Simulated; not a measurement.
Computed results, one entry a study.

### CsLiMoO4 (F-43m): from the cell to its phonons

Symmetry: F-43m, No. 216, cubic system. The conventional cell has a = 8.405 Å, b = 8.405 Å, c = 8.405 Å, α = 90.00°, β = 90.00°, γ = 90.00°. Nearest to Cs lie 12 O at 3.49 Å. Nearest to Li lie 4 O at 1.88 Å. Nearest to Mo lie 4 O at 1.76 Å. Nearest to O lie 1 Mo at 1.76 Å and 1 Li at 1.88 Å and 3 Cs at 3.49 Å. Farther neighbours and most contacts between anions are not listed.

| Item | Value |
| --- | --- |
| method | DFT PBEsol, scalar-relativistic, plane waves, PAW; PAW set soft_1 |
| program | unnamed code |
| settings of one run | cutoff 420 eV, 4×4×4 k-mesh, fixed occupations, PAW set soft 1 |
| cost | 3 runs, 1.7 min in all on 4 threads of Intel Xeon at 2.50GHz (Skylake/Cascade Lake), shared host (the runs of this entry) |
| notes | Spin-orbit coupling is left out, which can matter for the heavy elements here. The PAW files were made for PBE and serve the other functionals too. These are harmonic frequencies at zero temperature: anharmonic shifts, linewidths and thermal expansion are left out. |
| space group after relaxation (within 0.01 Å) | F-43m |
| volume per atom | 21.2 Å³ |
| gap on the k-mesh | 4.46 eV |
| highest optical mode at the zone centre (no LO-TO term) | 947 cm⁻¹ |
| top of the zone-centre spectrum with the field | 947 cm⁻¹ |
| lowest optical zone-centre mode | -79.5 cm⁻¹ |
| mean high-frequency dielectric constant | 2.57 |
| largest Born charge (third of the trace) | 3.24 e |
| imaginary modes at Γ (the only wavevector solved) | yes |

A zone-centre mode is imaginary (79.5i cm⁻¹), so this structure is not a minimum of the energy. Without the field, the optical modes at Γ span -79 to 947 cm⁻¹ (negative means imaginary).

[Hosts, paths, dates, database ids (printed as entryN), source tags and the programs' standing remarks are cut or masked in the printed files.]
